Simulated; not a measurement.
# Magnetic state of hypothetical GdNiB2 from several starts

Does hypothetical GdNiB2 prefer parallel or opposed moments?

Calculated with an electronic-structure code; PBE with U = 7.8 eV on Gd f; plane-wave spin-polarised DFT, collinear, default PAW files, relaxation of atoms and cell.

Report form: the programs' logs are mostly left out.

## (1) Starting point

Symmetry: Amm2, No. 38, orthorhombic system. Conventional cell: a = 3.642 Å, b = 4.563 Å, c = 6.013 Å, α = 90.00°, β = 90.00°, γ = 90.00°. Nearest to Gd lie 8 B at 2.62 to 2.71 Å. Nearest to Ni lie 4 B at 1.95 to 1.99 Å. B has 1 B at 1.42 Å and 2 Ni at 1.95 to 1.99 Å and 4 Gd at 2.62 to 2.71 Å nearest. invented: DyFeC2 (Amm2) with B for C, Gd for Dy, Ni for Fe. Farther neighbours are not listed.

## (2) Coarse relaxation

Cell and atoms are relaxed together, until forces and stress fall under their thresholds.

input.yaml reads:

```yaml
crystal:
  lattice:
    - [3.641945, 0.0, 0.0]
    - [0.0, 2.281676, 3.006462]
    - [0.0, -2.281676, 3.006462]
  atoms:
    - { symbol: Gd, position: [0.0, 0.99166946, 0.99166946], spin: 7.0 }
    - { symbol: Ni, position: [0.5, 0.39185311, 0.39185311], spin: 1.0 }
    - { symbol: B, position: [0.5, 0.54522432, 0.85625061] }
    - { symbol: B, position: [0.5, 0.85625061, 0.54522432] }
magnetization:
  spin_polarized: true
kpoints:
  mp_grid: { grid: [8, 8, 8] }
hamiltonian:
  xc: pbe
  hubbard: { sites: [{ species: Gd, l: f, u_eff: 7.8 }] }
scf:
  occupations: { method: fermi_dirac, width: 0.15 }
  lower_state_search: "off"
relax:
  adjacent_minimum: "off"
  f_tol: 0.05
  max_steps: 40
  cell: { stress_tol: 0.5 }
```

Started as:

```bash
$ dft run input.yaml --threads 2 --pin off --max-ram 5120MiB --backend cpu --events-out ev --progress --plain --runs-dir out
```

Run time: 2 min. Hardware: 2 threads of Arm Neoverse V2, shared host; peak memory 0.74 GiB; 3.9 min of CPU time.

Relaxation path:

| step | energy less that of the first step (eV) | largest force component (eV/Å) | pressure (GPa) | volume (Å³) |
| --- | --- | --- | --- | --- |
| 1 | 0.0000 | 5.3464 | 23.33 | 49.97 |
| 2 | -0.6016 | 2.3710 | 6.63 | 54.40 |
| 3 | -0.7293 | 0.6757 | 1.04 | 55.93 |
| 4 | -0.7454 | 0.1402 | -0.14 | 56.31 |
| 5 | -0.7463 | 0.0175 | 0.08 | 56.20 |
| 6* | -0.7570 | 0.0190 | 0.39 | 56.20 |

Relaxation steps marked * repeat the geometry before them on a plane-wave basis chosen anew for their cell, so energy and pressure can jump there.

Forces are held to the 4 operations that the run works with; a distortion that breaks them can't arise in this run.

| conventional cell, symmetrised | before | after | change |
| --- | --- | --- | --- |
| a (Å) | 3.642 | 3.882 | +6.6 % |
| b (Å) | 4.563 | 4.828 | +5.8 % |
| c (Å) | 6.013 | 5.997 | -0.3 % |
| volume (Å³/atom) | 12.49 | 14.05 | +12.5 % |

The atoms that moved most (Å, as changes of fractional coordinates times the final cell):

| atom | dx | dy | dz | length |
| --- | --- | --- | --- | --- |
| B4 | 0.000 | 0.059 | 0.004 | 0.060 |
| B3 | 0.000 | -0.059 | 0.004 | 0.060 |
| Ni2 | 0.000 | 0.000 | -0.029 | 0.029 |
| Gd1 | 0.000 | 0.000 | 0.021 | 0.021 |

The relaxed structure:

```xyz
4
Lattice="3.8822 0.0000 0.0000 0.0000 2.4140 2.9985 0.0000 -2.4140 2.9985" Properties=species:S:1:pos:R:3 pbc="T T T"
Gd    0.0000    0.0000    5.9679
Ni    1.9411    0.0000    2.3206
B     1.9411   -0.8103    4.2065
B     1.9411    0.8103    4.2065
```

The relaxation ends with a largest force component of 0.019 eV/Å and a pressure of 0.39 GPa.

## (3) Relaxing the structure

This relaxation starts from the cell in which the run before ended, with a plane-wave basis chosen for that cell.

input.yaml, the sections that differ from step 2:

```yaml
crystal:
  lattice:
    - [3.88223351, 0.0, 0.0]
    - [0.0, 2.41397168, 2.99846303]
    - [0.0, -2.41397168, 2.99846303]
  atoms:
    - { symbol: Gd, position: [0.0, 0.99515529, 0.99515529], spin: 7.0 }
    - { symbol: Ni, position: [0.5, 0.38695775, 0.38695775], spin: 1.0 }
    - { symbol: B, position: [0.5, 0.53361483, 0.86926963] }
    - { symbol: B, position: [0.5, 0.86926963, 0.53361483] }
kpoints:
  mp_grid: { grid: [12, 12, 12] }
relax:
  adjacent_minimum: "off"
  f_tol: 0.01
  max_steps: 60
  cell: {}
# magnetization, hamiltonian, scf: as in step 2
```

Elapsed: 5.5 min, on 2 threads; peak memory 1.4 GiB.

Step by step:

| step | energy less that of the first step (eV) | largest force component (eV/Å) | pressure (GPa) | volume (Å³) |
| --- | --- | --- | --- | --- |
| 1 | 0.0000 | 0.0192 | 0.38 | 56.20 |
| 2 | 0.0005 | 0.0348 | -0.34 | 56.58 |
| 3 | -0.0001 | 0.0179 | 0.04 | 56.37 |
| 4 | -0.0001 | 0.0101 | 0.00 | 56.38 |
| 5 | -0.0001 | 0.0020 | 0.01 | 56.38 |
| 6* | -0.0003 | 0.0020 | 0.01 | 56.38 |

Relaxation steps marked * repeat the geometry before them on a plane-wave basis chosen anew for their cell, so energy and pressure can jump there. Relaxation step 2 was tried and not accepted.

The run keeps the 4 symmetry operations that it works with, so distortions that break them were not tested.

| conventional cell, symmetrised | before | after | change |
| --- | --- | --- | --- |
| a (Å) | 3.882 | 3.890 | +0.2 % |
| b (Å) | 4.828 | 4.834 | +0.1 % |
| c (Å) | 5.997 | 5.997 | -0.0 % |
| volume (Å³/atom) | 14.05 | 14.09 | +0.3 % |

The cell grew by 0.3 % in volume.

## (4) Start 1: ferro ++

The density is converged from the given moments; the state reached depends on that start.

All moments start parallel, the simplest order.

input.yaml, the sections that differ from step 3:

```yaml
crystal:
  lattice:
    - [3.88981804, 0.0, 0.0]
    - [0.0, 2.41705317, 2.99831381]
    - [0.0, -2.41705317, 2.99831381]
  atoms:
    - { symbol: Gd, position: [0.0, 0.99493183, 0.99493183], spin: 7.0 }
    - { symbol: Ni, position: [0.5, 0.38669205, 0.38669205], spin: 1.0 }
    - { symbol: B, position: [0.5, 0.53400151, 0.86937211] }
    - { symbol: B, position: [0.5, 0.86937211, 0.53400151] }
checkpoint:
  write: ground.run
  compress: false
  write_wavefunctions: false
  write_every: 100000
# magnetization, kpoints, hamiltonian, scf: as in step 3
# relax: removed
```

The job ended after 86 s (2 threads; peak memory 1.2 GiB).

Site moment by atom:

| atom | site moment (μB) |
| --- | --- |
| Gd1 | 7.03 |
| Ni2 | 0.02 |
| B3 | -0.01 |
| B4 | -0.01 |

The run ends ferromagnetic, with moments up to 7.03 μB; some typed moments fell under 0.15 μB.

## (5) Run 2 (antiferro q=(0,1/2,1/2) +−−+)

Wavevectors q are in fractions of the reciprocal vectors of the first cell as typed.

Now an order with opposed moments, at the same cutoff and smearing.

The cell is doubled to 8 atoms to hold this order.

input.yaml, the sections that differ from step 4:

```yaml
crystal:
  lattice:
    - [3.88981804, 0.0, 0.0]
    - [0.0, 4.83410634, 5.99662762]
    - [0.0, 0.0, 5.99662762]
  atoms:
    - { symbol: Gd, position: [0.0, 0.0, 0.99493183], spin: 7.0 }
    - { symbol: Gd, position: [0.0, 0.5, 0.99493183], spin: -7.0 }
    - { symbol: Ni, position: [0.5, 0.0, 0.38669205], spin: -1.0 }
    - { symbol: Ni, position: [0.5, 0.5, 0.38669205], spin: 1.0 }
    - { symbol: B, position: [0.5, 0.8323147, 0.86937211] }
    - { symbol: B, position: [0.5, 0.3323147, 0.86937211] }
    - { symbol: B, position: [0.5, 0.1676853, 0.53400151] }
    - { symbol: B, position: [0.5, 0.6676853, 0.53400151] }
kpoints:
  mp_grid: { grid: [12, 6, 12] }
# magnetization, hamiltonian, scf, checkpoint: as in step 4
```

It took 3.1 min on 2 threads; peak memory 1.8 GiB.

Site moment by atom:

| atom | site moment (μB) |
| --- | --- |
| Gd1 | 7.01 |
| Gd2 | -7.01 |
| Ni3 | 0.00 |
| Ni4 | 0.00 |
| B5 | 0.00 |
| B6 | 0.00 |
| B7 | 0.00 |
| B8 | 0.00 |

The run ends antiferromagnetic, with moments up to 7.01 μB; some typed moments fell under 0.15 μB, 1.56 meV an atom above the first run in free energy.

## (6) Start 3: antiferro q=(0,1/2,1/2) +−+−

A self-consistent run from these starting moments shows which magnetic state they lead to.

This order needs a doubled cell of 8 atoms.

Edit input.yaml of step 5 so:

```diff
@@ -8,4 +8,4 @@
     - { symbol: Gd, position: [0.0, 0.5, 0.99493183], spin: -7.0 }
-    - { symbol: Ni, position: [0.5, 0.0, 0.38669205], spin: -1.0 }
-    - { symbol: Ni, position: [0.5, 0.5, 0.38669205], spin: 1.0 }
+    - { symbol: Ni, position: [0.5, 0.0, 0.38669205], spin: 1.0 }
+    - { symbol: Ni, position: [0.5, 0.5, 0.38669205], spin: -1.0 }
     - { symbol: B, position: [0.5, 0.8323147, 0.86937211] }
```

Wall time 3.1 min (2 threads); peak memory 1.8 GiB.

Site moment by atom:

| atom | site moment (μB) |
| --- | --- |
| Gd1 | 7.01 |
| Gd2 | -7.01 |
| Ni3 | 0.00 |
| Ni4 | 0.00 |
| B5 | 0.00 |
| B6 | 0.00 |
| B7 | 0.00 |
| B8 | 0.00 |

The run ends antiferromagnetic, with moments up to 7.01 μB; some typed moments fell under 0.15 μB, 1.56 meV an atom above the first run in free energy.

## (7) Run 4 (antiferro q=(0,0,1/2) +−−+)

The cell is doubled to 8 atoms to hold this order.

This run holds the same structure in another cell (b 7.702 → 3.851 Å, c 5.997 → 7.702 Å, α 38.9 → 77.7°).

input.yaml, the sections that differ from step 6:

```yaml
crystal:
  lattice:
    - [3.88981804, 0.0, 0.0]
    - [0.0, 2.41705317, 2.99831381]
    - [0.0, -4.83410634, 5.99662762]
  atoms:
    - { symbol: Gd, position: [0.0, 0.99493183, 0.497465915], spin: 7.0 }
    - { symbol: Gd, position: [0.0, 0.99493183, 0.997465915], spin: -7.0 }
    - { symbol: Ni, position: [0.5, 0.38669205, 0.193346025], spin: -1.0 }
    - { symbol: Ni, position: [0.5, 0.38669205, 0.693346025], spin: 1.0 }
    - { symbol: B, position: [0.5, 0.53400151, 0.434686055] }
    - { symbol: B, position: [0.5, 0.53400151, 0.934686055] }
    - { symbol: B, position: [0.5, 0.86937211, 0.267000755] }
    - { symbol: B, position: [0.5, 0.86937211, 0.767000755] }
kpoints:
  mp_grid: { grid: [12, 12, 6] }
# magnetization, hamiltonian, scf, checkpoint: as in step 6
```

The job ended after 4.2 min (2 threads; peak memory 2.6 GiB).

The run was cut off at the time limit after its SCF loop had closed; no result of it is taken.

## (8) The states side by side

Lowest of the starts tried; no proof of the ground state; magnetic atoms are those with over 0.25 μB in the lowest state with moments; «order kept» is no where a typed moment turned over or fell under 0.15 μB. Ranking, by row:

| typed order | final state | order kept | energy over the lowest (meV an atom) | energy (meV a magnetic atom) | largest moment (μB) | net moment (μB a cell) | atoms |
| --- | --- | --- | --- | --- | --- | --- | --- |
| ferro ++ | ferromagnetic | no | 0 | 0 | 7.03 | 7.239 | 4 |
| antiferro q=(0,1/2,1/2) +-+- | antiferromagnetic | no | 1.563 | 6.25 | 7.015 | 0 | 8 |
| antiferro q=(0,1/2,1/2) +--+ | antiferromagnetic | no | 1.563 | 6.25 | 7.015 | 0 | 8 |

## (9) Outcome

| Quantity | Value |
| --- | --- |
| lowest state found | ferromagnetic (typed ferro ++) |
| largest site moment in that state | 7.03 μB |
| net moment a cell in that state | 7.24 μB |
| next state | antiferromagnetic, 6.25 meV a magnetic atom higher |

What this shows: Of the runs that finished, the ferromagnetic state from the start «ferro ++» lies lowest, with moments up to 7.03 μB, 6.3 meV a magnetic atom below the next, an antiferromagnetic state. Not in the ranking, since the run did not finish: «antiferro q=(0,0,1/2) +−−+». These are free energies at a smearing of 0.15 eV. Over both relaxations the volume changed by +12.8 %. The shortest Ni–Ni distance went from 3.64 to 3.85 Å.

Caveats: Only free energies at a smearing of 0.15 eV are compared; with states at the Fermi level the differences shift at zero width. Only the starts of this study were tried; further patterns, canted and longer-period orders are not in the ranking. The program's own search for lower states was off in the run that this rests on. The 4f shell is half filled, so it carries no orbital moment to first order.

[Logs and program files are shortened in this print: banners, set-up blocks, solver, clock and traceback lines can be left out without a mark of their own.]

[Logs are printed without paths, hosts, clocks, repeated set-up lines and the standing remarks that a program may print on its own settings, such as how far it seeks lower states.]

[Hosts, paths, dates, database ids (printed as entryN), source tags and the programs' standing remarks are cut or masked in the printed files.]

[Where a cell is said to come from a database of computed structures, the database is the Materials Project.]
